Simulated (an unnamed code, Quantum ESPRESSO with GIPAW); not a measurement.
## Shieldings and field gradients in LaN

Aim: the magnetic shielding tensor of every site in LaN and the field gradients at its nuclei.

Main program and level: Quantum ESPRESSO with GIPAW 8.0dev (patched build); DFT, PBEsol, plane-wave PAW (pslibrary 1.0.0 recipes), scalar-relativistic, GIPAW; a patched development version of the program.

## Step 1: Starting point

It takes space group P6_3mc (No. 186, hexagonal). Conventional cell: a = 4.136 Å, b = 4.136 Å, c = 5.923 Å, α = 90.00°, β = 90.00°, γ = 120.00°. Nearest to La lie 4 N at 2.44 to 2.45 Å. Nearest to N lie 4 La at 2.44 to 2.45 Å. Farther neighbours and most contacts between anions are not listed.

The cell is a computed entry of the Materials Project; it need not be the form that is stable at ambient conditions.

A relaxation of the atoms beforehand (unnamed code) moved none by more than 0.003 Å.

## Step 2: The SCF step

GIPAW is a response on top of the ground state, so the wavefunctions come first. Their errors pass straight into the induced current, hence the tight threshold. No empty states are asked for: the response is solved without them. The mesh has a spacing of 0.18 Å⁻¹ at most. The PAW files were made with ld1.x from the pslibrary 1.0.0 recipes, with GIPAW reconstruction switched on.

Contents of scf.in:

```
&control
  calculation = 'scf'
  prefix = 'x'
  outdir = './tmp/'
  pseudo_dir = './'
/
&system
  ibrav = 0
  nat = 4
  ntyp = 2
  ecutwfc = 85
  ecutrho = 540
  nbnd = 16
/
&electrons
  conv_thr = 1.0d-10
  mixing_beta = 0.7
  electron_maxstep = 100
/
ATOMIC_SPECIES
  La 138.905 La.pbesol-spfn-kjpaw_psl.1.0.0-gipaw.UPF
  N 14.007 N.pbesol-n-kjpaw_psl.1.0.0-gipaw.UPF
CELL_PARAMETERS angstrom
  4.13622253 0.00000000 0.00000000
  -2.06811127 3.58207379 0.00000000
  0.00000000 0.00000000 5.92259310
ATOMIC_POSITIONS crystal
  La 0.66666667 0.33333333 0.49799017
  La 0.33333333 0.66666667 0.99799017
  N 0.66666667 0.33333333 0.91200983
  N 0.33333333 0.66666667 0.41200983
K_POINTS automatic
  10 10 6 0 0 0
```

Launch:

```
mpirun -np 4 pw.x -nk 4 -in scf.in > scf.out
```

The program printed:

```text
[...]
as large as its charge; the limit is 4.5
     Functions over the limit replaced by smooth ones with the moment of the charge, as mend_augmentation asks: 2
     This moves results (see INPUT_PW). Waves and levels in the save fit builds from 8.0dev_s219 on
     using ibrav=0 with symmetry is DISCOURAGED, use correct ibrav instead

     bravais-lattice index     =            0
     lattice parameter (alat)  =       7.8163  a.u.
     unit-cell volume          =     592.1707 (a.u.)^3
     number of atoms/cell      =            4
     number of atomic types    =            2
     number of electrons       =        32.00
     number of Kohn-Sham states=           16
     kinetic-energy cutoff     =      85.0000  Ry
     charge density cutoff     =     540.0000  Ry
     scf convergence threshold =      1.0E-10
     mixing beta               =       0.7000
     number of iterations used =            8  plain     mixing
     Exchange-correlation= SLA-PW-PSX-PSC
                           (   1   4  10   8   0   0   0)
[...]
La               11.00   138.90500     La( 1.00)
     N                 5.00    14.00700     N ( 1.00)

     12 Sym. Ops. (no inversion) found ( 6 have fractional translation)
[...]
number of k points=    56
[...]
Dense  grid:   125405 G-vectors     FFT dimensions: (  60,  60,  90)

     Smooth grid:    62609 G-vectors     FFT dimensions: (  45,  45,  72)

     Check: negative core charge=   -0.000002

     Initial potential from superposition of free atoms

     starting charge      31.9455, renormalised to      32.0000
     Starting wfcs are   48 randomized atomic wfcs

     Self-consistent Calculation

     iteration #  1     ecut=    85.00 Ry     beta= 0.70
     Davidson diagonalization with overlap
     ethr =  1.00E-02,  avg # of iterations =  1.0

     total energy              =    -958.09644911 Ry
     estimated scf accuracy    <       2.17292788 Ry

     iteration #  2     ecut=    85.00 Ry     beta= 0.70
     Davidson diagonalization with overlap
     ethr =  6.79E-03,  avg # of iterations =  5.5

     total energy              =    -958.21324836 Ry
     estimated scf accuracy    <       7.16389157 Ry

     iteration #  3     ecut=    85.00 Ry     beta= 0.70
     Davidson diagonalization with overlap
     ethr =  6.79E-03,  avg # of iterations =  4.2

     total energy              =    -959.24667490 Ry
     estimated scf accuracy    <       0.04129464 Ry

[...]
total energy              =    -959.27805566 Ry
[...]
iteration # 20     ecut=    85.00 Ry     beta= 0.70
     Davidson diagonalization with overlap
     ethr =  2.46E-12,  avg # of iterations =  1.0

     total energy              =    -959.27805566 Ry
     estimated scf accuracy    <          1.6E-09 Ry

     iteration # 21     ecut=    85.00 Ry     beta= 0.70
     Davidson diagonalization with overlap
     ethr =  2.46E-12,  avg # of iterations =  3.5

     End of self-consistent calculation
     [one-electron energies left out]

!    total energy              =    -959.27805566 Ry
     total all-electron energy =    -34179.421297 Ry
     estimated scf accuracy    <          4.8E-11 Ry

     The total energy is the sum of the following terms:
     one-electron contribution =     -17.20827832 Ry
     hartree contribution      =      27.66160435 Ry
     xc contribution           =    -155.95365397 Ry
     ewald contribution        =    -143.06246209 Ry
     one-center paw contrib.   =    -670.71526563 Ry

     convergence has been achieved in  21 iterations
[...]
JOB DONE.
```

It converged in 21 cycles to an estimated accuracy of 5e-11 Ry, on 56 irreducible k-points.

## Step 3: Shieldings

The job finds the current that a weak uniform field induces (applied as a long wave, q_gipaw) and the field that this current makes at each nucleus. On atoms with p or d valence electrons much of the paramagnetic part arises close to the nucleus, where the PAW partial waves rebuild the true states. pawproj makes the reconstruction use the PAW data sets' own projectors.

Contents of nmr.in:

```
&inputgipaw
  job = 'nmr'
  prefix = 'x'
  tmp_dir = './tmp/'
  restart_mode = 'from_scratch'
  verbosity = 'low'
  q_gipaw = 0.01
  spline_ps = .true.
  conv_threshold = 1.0d-14
  use_nmr_macroscopic_shape = .false.
  pawproj(1) = .true.
  pawproj(2) = .true.
/
```

Launch:

```
mpirun -np 4 gipaw.x -in nmr.in > nmr.out
```

The program printed:

```text
[banner, memory and clock lines left out]
[a note of our patched build left out]

     Parallelizing q-star over 1 images

     IMPORTANT: XC functional enforced from input :
     Exchange-correlation= PBESOL
                           (   1   4  10   8   0   0   0)
     Any further DFT definition will be discarded
     Please, verify this is what you really want

     In N.pbesol-n-kjpaw_psl.1.0.0-gipaw.UPF the largest augmentation function (projectors 1 and 4, L = 1) is 9.4 times
     as large as its charge; the limit is 4.5
     Functions over the limit replaced by smooth ones with the moment of the charge, as in the saved run: 2

     Check: negative core charge=   -0.000002
[...]
projs nearly linearly dependent: l=0  n1,n2= 1, 2  s=  0.99388769
[...]
WARNING: some symmetry operations do not permute x, y and z, so the susceptibility and the shape term are
     wrong: all shieldings move alike (in wurtzite BN nosym gave 13 and 6 ppm more at 3 and 6 points an axis).
     Run pw.x with nosym, and raise the mesh until the susceptibility stays

     alpha_pv=     62.3115 eV

     spline_ps is .false., expect some extrapolation errors

     q-space interpolation up to   102.00 Rydberg

     GIPAW job: nmr
     NMR macroscopic correction: no
[...]
Computing the magnetic susceptibility     isolve=0    ethr=  0.1000E-13
     Starting from scratch
     k-point #    1 of    56      pool #  1
[...]
End of magnetic susceptibility calculation

     f-sum rule (1st term):
           -36.3399         -0.0000          0.0000
            -0.0000        -36.3399          0.0000
             0.0000         -0.0000        -36.3535

     f-sum rule (2nd term):
            -0.1017         -0.0000          0.0000
            -0.0000         -0.1017          0.0000
             0.0000         -0.0000         -0.0936

     f-sum rule (should be   -36.4414):
           -36.4415         -0.0000          0.0000
            -0.0000        -36.4415          0.0000
             0.0000         -0.0000        -36.4470

[... susceptibilities left out ...]
     Contributions to the NMR chemical shifts: -------------------------------

     Macroscopic shape contribution in ppm:                    0.00
             0.0000          0.0000          0.0000
             0.0000          0.0000          0.0000
             0.0000          0.0000          0.0000

     Core contribution in ppm:

     Atom  1  La  pos: (  0.500000  0.288675  0.713064)  core sigma:        6274.01
     Atom  2  La  pos: ( -0.000000  0.577350  1.429007)  core sigma:        6274.01
     Atom  3  N   pos: (  0.500000  0.288675  1.305893)  core sigma:         235.22
     Atom  4  N   pos: ( -0.000000  0.577350  0.589951)  core sigma:         235.22

     Bare contribution in ppm:

     Atom  1  La  pos: (  0.500000  0.288675  0.713064)  bare sigma:         -47.75
[...]
Atom  2  La  pos: ( -0.000000  0.577350  1.429007)  bare sigma:         -47.75
[...]
Atom  3  N   pos: (  0.500000  0.288675  1.305893)  bare sigma:        -260.51
[...]
Atom  4  N   pos: ( -0.000000  0.577350  0.589951)  bare sigma:        -260.51
[...]
Diamagnetic contribution in ppm:

     Atom  1  La  pos: (  0.500000  0.288675  0.713064)  dia sigma:         -31.24
[...]
Atom  2  La  pos: ( -0.000000  0.577350  1.429007)  dia sigma:         -31.24
[...]
Atom  3  N   pos: (  0.500000  0.288675  1.305893)  dia sigma:           5.71
[...]
Atom  4  N   pos: ( -0.000000  0.577350  0.589951)  dia sigma:           5.71
[...]
Paramagnetic contribution in ppm:

     Atom  1  La  pos: (  0.500000  0.288675  0.713064)  para sigma:       -6273.35
[...]
Atom  2  La  pos: ( -0.000000  0.577350  1.429007)  para sigma:       -6273.35
[...]
Atom  3  N   pos: (  0.500000  0.288675  1.305893)  para sigma:        -460.33
[...]
Atom  4  N   pos: ( -0.000000  0.577350  0.589951)  para sigma:        -460.33
[...]
Paramagnetic US occ-occ contribution in ppm:

     Atom  1  La  pos: (  0.500000  0.288675  0.713064)  para_oo sigma:         -17.51
[...]
Atom  2  La  pos: ( -0.000000  0.577350  1.429007)  para_oo sigma:         -17.51
[...]
Atom  3  N   pos: (  0.500000  0.288675  1.305893)  para_oo sigma:          -0.27
[...]
Atom  4  N   pos: ( -0.000000  0.577350  0.589951)  para_oo sigma:          -0.27
[...]
Paramagnetic US L_R Q_R contribution in ppm:

     Atom  1  La  pos: (  0.500000  0.288675  0.713064)  para_lq sigma:        2487.28
[...]
Atom  2  La  pos: ( -0.000000  0.577350  1.429007)  para_lq sigma:        2487.28
[...]
Atom  3  N   pos: (  0.500000  0.288675  1.305893)  para_lq sigma:         -66.52
[...]
Atom  4  N   pos: ( -0.000000  0.577350  0.589951)  para_lq sigma:         -66.52
[...]
Total NMR chemical shifts in ppm: ---------------------------------------
     (adopting the Simpson convention for anisotropy and asymmetry)-----------

     Atom  1  La  pos: (  0.500000  0.288675  0.713064)  Total sigma:        2391.45
          2521.5691         -0.0000         -0.0000
            -0.0000       2521.5691          0.0000
            -0.0000          0.0000       2131.1970

     La      1    anisotropy:   -390.37    eta:    0.0000
[...]
Atom  2  La  pos: ( -0.000000  0.577350  1.429007)  Total sigma:        2391.45
[... its tensor is left out ...]
     Atom  3  N   pos: (  0.500000  0.288675  1.305893)  Total sigma:        -546.70
          -548.5295         -0.0000         -0.0000
            -0.0000       -548.5295          0.0000
            -0.0000          0.0000       -543.0312

     N       3    anisotropy:      5.50    eta:    0.0000
[...]
Atom  4  N   pos: ( -0.000000  0.577350  0.589951)  Total sigma:        -546.70
[... its tensor is left out ...]
```

The f-sum rule is met to 0.0056 of 36.4 (0.02 %). Converged shieldings require that this miss be small, but a small miss does not prove them. gipaw.x warns that with these symmetry operations the susceptibility and the shape term are unreliable; the other terms are not touched. This build smooths some augmentation functions of the files as it reads them, which, it says, moves results; by how much was not measured here.

From the symmetric part of each tensor, with principal values σ11 ≤ σ22 ≤ σ33: σ_iso is their mean, the span is σ33 − σ11 and the skew 3(σ_iso − σ22)/span. (gipaw.x prints an anisotropy in another convention.)

```csv
site,atom no.,atoms in cell,σ_iso (ppm),span (ppm),skew
La,1,2,2391,390,-1.00
N,3,2,-546.7,5.5,1.00
```

The macroscopic shape term is switched off. Differences within the crystal don't depend on it, but shieldings of different compounds can't be compared to better than a few ppm without it.

An axis of order three or more runs through La and N, so two principal values coincide and the skew is ±1. In this run the largest span among the lighter atoms is that of N (site symmetry 3m), with principal values -548.5, -548.5 and -543.0 ppm.

How the isotropic values are made up (ppm). The core part is that of the free atom's core; bare is the current of the smooth valence states; the last two are what the PAW spheres add to the diamagnetic and the paramagnetic current:

```csv
site,core,bare,"reconstruction, dia","reconstruction, para"
La,6274.0,-47.7,-31.2,-3803.6
N,235.2,-260.5,5.7,-527.1
```

## Step 4: Electric field gradients

14N and 139La have a quadrupole moment, which couples to the field gradient and broadens the lines. The gradient is a property of the ground-state density and needs no response; it is taken from a second code that counts the whole PAW charge. C_Q = eQV_zz/h, with Q = 0.02044 barn for 14N, 0.206 barn for 139La.

This step: DFT, PBEsol, plane-wave PAW, default files (PAW set soft_2), scalar-relativistic, field gradients (unnamed code), on the same atoms.

Contents of input.yaml:

```yaml
crystal:
  lattice:
    - [4.136222531, 0.0, 0.0]
    - [-2.0681112655, 3.5820737876, 0.0]
    - [0.0, 0.0, 5.9225931]
  atoms:
    - { symbol: La, position: [0.6666666667, 0.3333333333, 0.4979901685] }
    - { symbol: La, position: [0.3333333333, 0.6666666667, 0.9979901685] }
    - { symbol: "N", position: [0.6666666667, 0.3333333333, 0.9120098315] }
    - { symbol: "N", position: [0.3333333333, 0.6666666667, 0.4120098315] }
kpoints:
  mp_grid: { grid: [10, 10, 6] }
scf:
  occupations: { method: fixed }
hamiltonian:
  xc: pbesol
output:
  forces: false
  stress: false
  efg: { quadrupole_moments_barn: { La: 0.206, "N": 0.02044 } }
```

Launch:

```
dft run input.yaml --threads 4 --pin off --max-ram 8192MiB --backend cpu --events-out ev --progress --plain --runs-dir out
```

The program printed:

```text
[... set-up, SCF cycles and energies left out ...]
--- PAW observables at the nuclei: V_zz in 10²¹ V/m², potentials from the cell's mean, atoms counted from 1 ---
  atom   1  La V_zz =    +6.967300   η = 0.0000   by run symmetry: allowed   C_q = +34.7045 MHz
  atom   2  La V_zz =    +6.967300   η = 0.0000   by run symmetry: allowed   C_q = +34.7045 MHz
  atom   3  N  V_zz =    +0.615625   η = 0.0000   by run symmetry: allowed   C_q = +0.3043 MHz
  atom   4  N  V_zz =    +0.615625   η = 0.0000   by run symmetry: allowed   C_q = +0.3043 MHz
[the lines on potentials at the nuclei are left out]
```

Elapsed: 2.3 s, on 4 threads; peak memory 0.47 GiB.

gipaw.x (job efg) gives them too; on PAW files it lacks the augmentation charge of neighbouring atoms. V_zz in 10²¹ V/m²:

```csv
site,unnamed code,gipaw.x,"η_Q, first","η_Q, second"
La,6.967,6.822,0.00,0.00
N,0.616,0.692,0.00,0.00
```

Among gradients over 0.05 the ratio is farthest from one on N, by 12 %; the first column is used below.

Among nuclei of half-integer spin the second-order effect is largest for 139La on La (spin 7/2, C_Q 34.70 MHz): at 9.4 T it moves the centre of gravity of the MAS line by -946 ppm from δ_iso, and by a quarter of that at twice the field, by δ_Q = −(3/40)(C_Q/ν0)²(1 + η²/3)[I(I+1) − 3/4]/[I²(2I−1)²] × 10⁶ ppm with ν0 = 57.0 MHz. A line so broad is out of reach of MAS and is recorded static.

## Step 5: NMR parameters by site

Covalently bonded atoms count as neighbours within 1.18 times the sum of their radii. Otherwise a cation's neighbours lie within 1.2 times its shortest bond (1.3 for large cations, each anion's radius taken off where they differ), and an anion's are the cations that count it.

```csv
site,atom no.,atoms in cell,surroundings,bonds (Å),σ_iso (ppm),C_Q (MHz),η_Q
La,1,2,LaN4,2.44 to 2.45,2391,34.7,0.00
N,3,2,bound to La4,2.44 to 2.45,-546.7,0.30,0.00
```

Simulated spectrum: 139La static powder, 20 T (121.2 MHz), central transition to second order, lines broadened by 18 ppm; the axis counts ppm from the isotropic position of La, as −Δσ; rigid lattice, with dipolar and J couplings and satellite transitions left out.

offset (ppm), intensity and a bar:
```
      368       0.00 
      334       0.00 
      300       0.01 
      266       0.43 #############
      255       0.73 ######################
      235       0.44 #############
      201       0.31 #########
      167       0.26 ########
      135       0.23 #######
      101       0.21 ######
       67       0.20 ######
       36       0.19 ######
        2       0.19 ######
      -32       0.18 #####
      -66       0.18 #####
      -97       0.18 #####
     -131       0.18 #####
     -165       0.18 #####
     -197       0.18 #####
     -230       0.18 #####
     -264       0.19 ######
     -296       0.19 ######
     -330       0.20 ######
     -364       0.21 ######
     -398       0.22 ######
     -429       0.23 #######
     -463       0.25 #######
     -497       0.28 ########
     -528       0.32 #########
     -562       0.39 ############
     -596       0.61 ##################
     -615       1.00 ##############################
     -628       0.43 #############
     -662       0.01 
     -696       0.00 
     -727       0.00
```

Most prominent maxima (ppm: height): 255: 0.73, -615: 1.00.

## Step 6: Results

| Quantity | Value |
| --- | --- |
| 15N shielding without shape term | -546.7 ppm |
| 14N size of C_Q | 0.30 MHz |
| 139La shielding without shape term | 2391 ppm |
| 139La size of C_Q | 34.70 MHz |

**Reading.** 15N has one site (bound to La4), with isotropic shielding -546.7 ppm (shape term left out). A shift needs a reference, δ = σ_ref − σ, fixed on measured compounds; for 15N of this kind at this level too few were at hand, or they scattered too widely about a line, so none is given. No sound run at another cutoff or mesh is at hand, so convergence rests on the f-sum rule and on experience with these files. Spin-orbit coupling is missing, which matters for La; it can also move field gradients at such atoms, by some per cent and up to a factor of two. The scalar-relativistic files are used with non-relativistic response operators, which weighs most on the heavy atoms' own shieldings. This build of gipaw.x prints that it is not audited and that its numbers are no references by themselves. It also reports spline_ps as false although the input sets it; why was not traced. Without spin-orbit coupling, gradients at and beside the heavy atoms are unsure.

[Banner, clock, file and message-heading lines were taken out of the pw.x and gipaw.x logs.]

[Logs are printed without paths, hosts, clocks, repeated set-up lines and the standing remarks that a program may print on its own settings, such as how far it seeks lower states.]

[Hosts, paths, dates, database ids (printed as entryN), source tags and the programs' standing remarks are cut or masked in the printed files.]

[Where no reference line passes its bar on scatter, no shift is given, so a measured shift of this compound may stand uncompared.]
